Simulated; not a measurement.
Records of electronic-structure calculations.

### NbPO5 (Pna2_1) as a reference phase

It takes space group Pnma (No. 62, orthorhombic). Conventional cell: a = 11.348 Å, b = 5.376 Å, c = 6.731 Å, α = 90.00°, β = 90.00°, γ = 90.00°. Nearest to Nb lie 6 O at 1.89 to 2.03 Å. Nearest to P lie 4 O at 1.53 to 1.54 Å. Nearest to O lie 1 P at 1.53 Å and 1 Nb at 2.03 Å. Nearest to O lie 1 P at 1.54 Å and 1 Nb at 1.96 Å. Nearest to O lie 2 Nb at 1.89 Å. Nearest to O lie 1 P at 1.54 Å and 1 Nb at 1.98 Å. Farther neighbours and most contacts between anions are not listed. That group holds within 0.01 Å; judged at 0.001 Å it is Pna2_1 (No. 33).

```
method                                                                   : plane-wave PAW DFT, PBEsol; relaxation of a reference phase for chemical potentials; PAW set soft_1
program                                                                  : unnamed code
settings                                                                 : cutoff 420 eV, 3×4×5 k-mesh, smearing width 0.01 eV, PAW set soft 1
cost                                                                     : 1 run, 4.9 min in all on 4 threads of Arm Neoverse V2, shared host (the runs of this entry)
formation energy from Nb (bcc), P (black phosphorus) and O (O2 molecule) : -2.554 eV/atom
volume per atom, start and end                                           : 14.76 and 14.67 Å³
cell vectors at the end, lengths                                         : 11.348, 6.731, 5.376 Å
```

The cell shrank by 0.6 % in volume. From the first step to the last the energy fell by 0.193 eV, across changes of basis, and the largest move was 0.17 Å (O14 and 3 other atoms alike).

[Logs are printed without paths, hosts, clocks, repeated set-up lines and the standing remarks that a program may print on its own settings, such as how far it seeks lower states.]

[Hosts, paths, dates, database ids (printed as entryN), source tags and the programs' standing remarks are cut or masked in the printed files.]
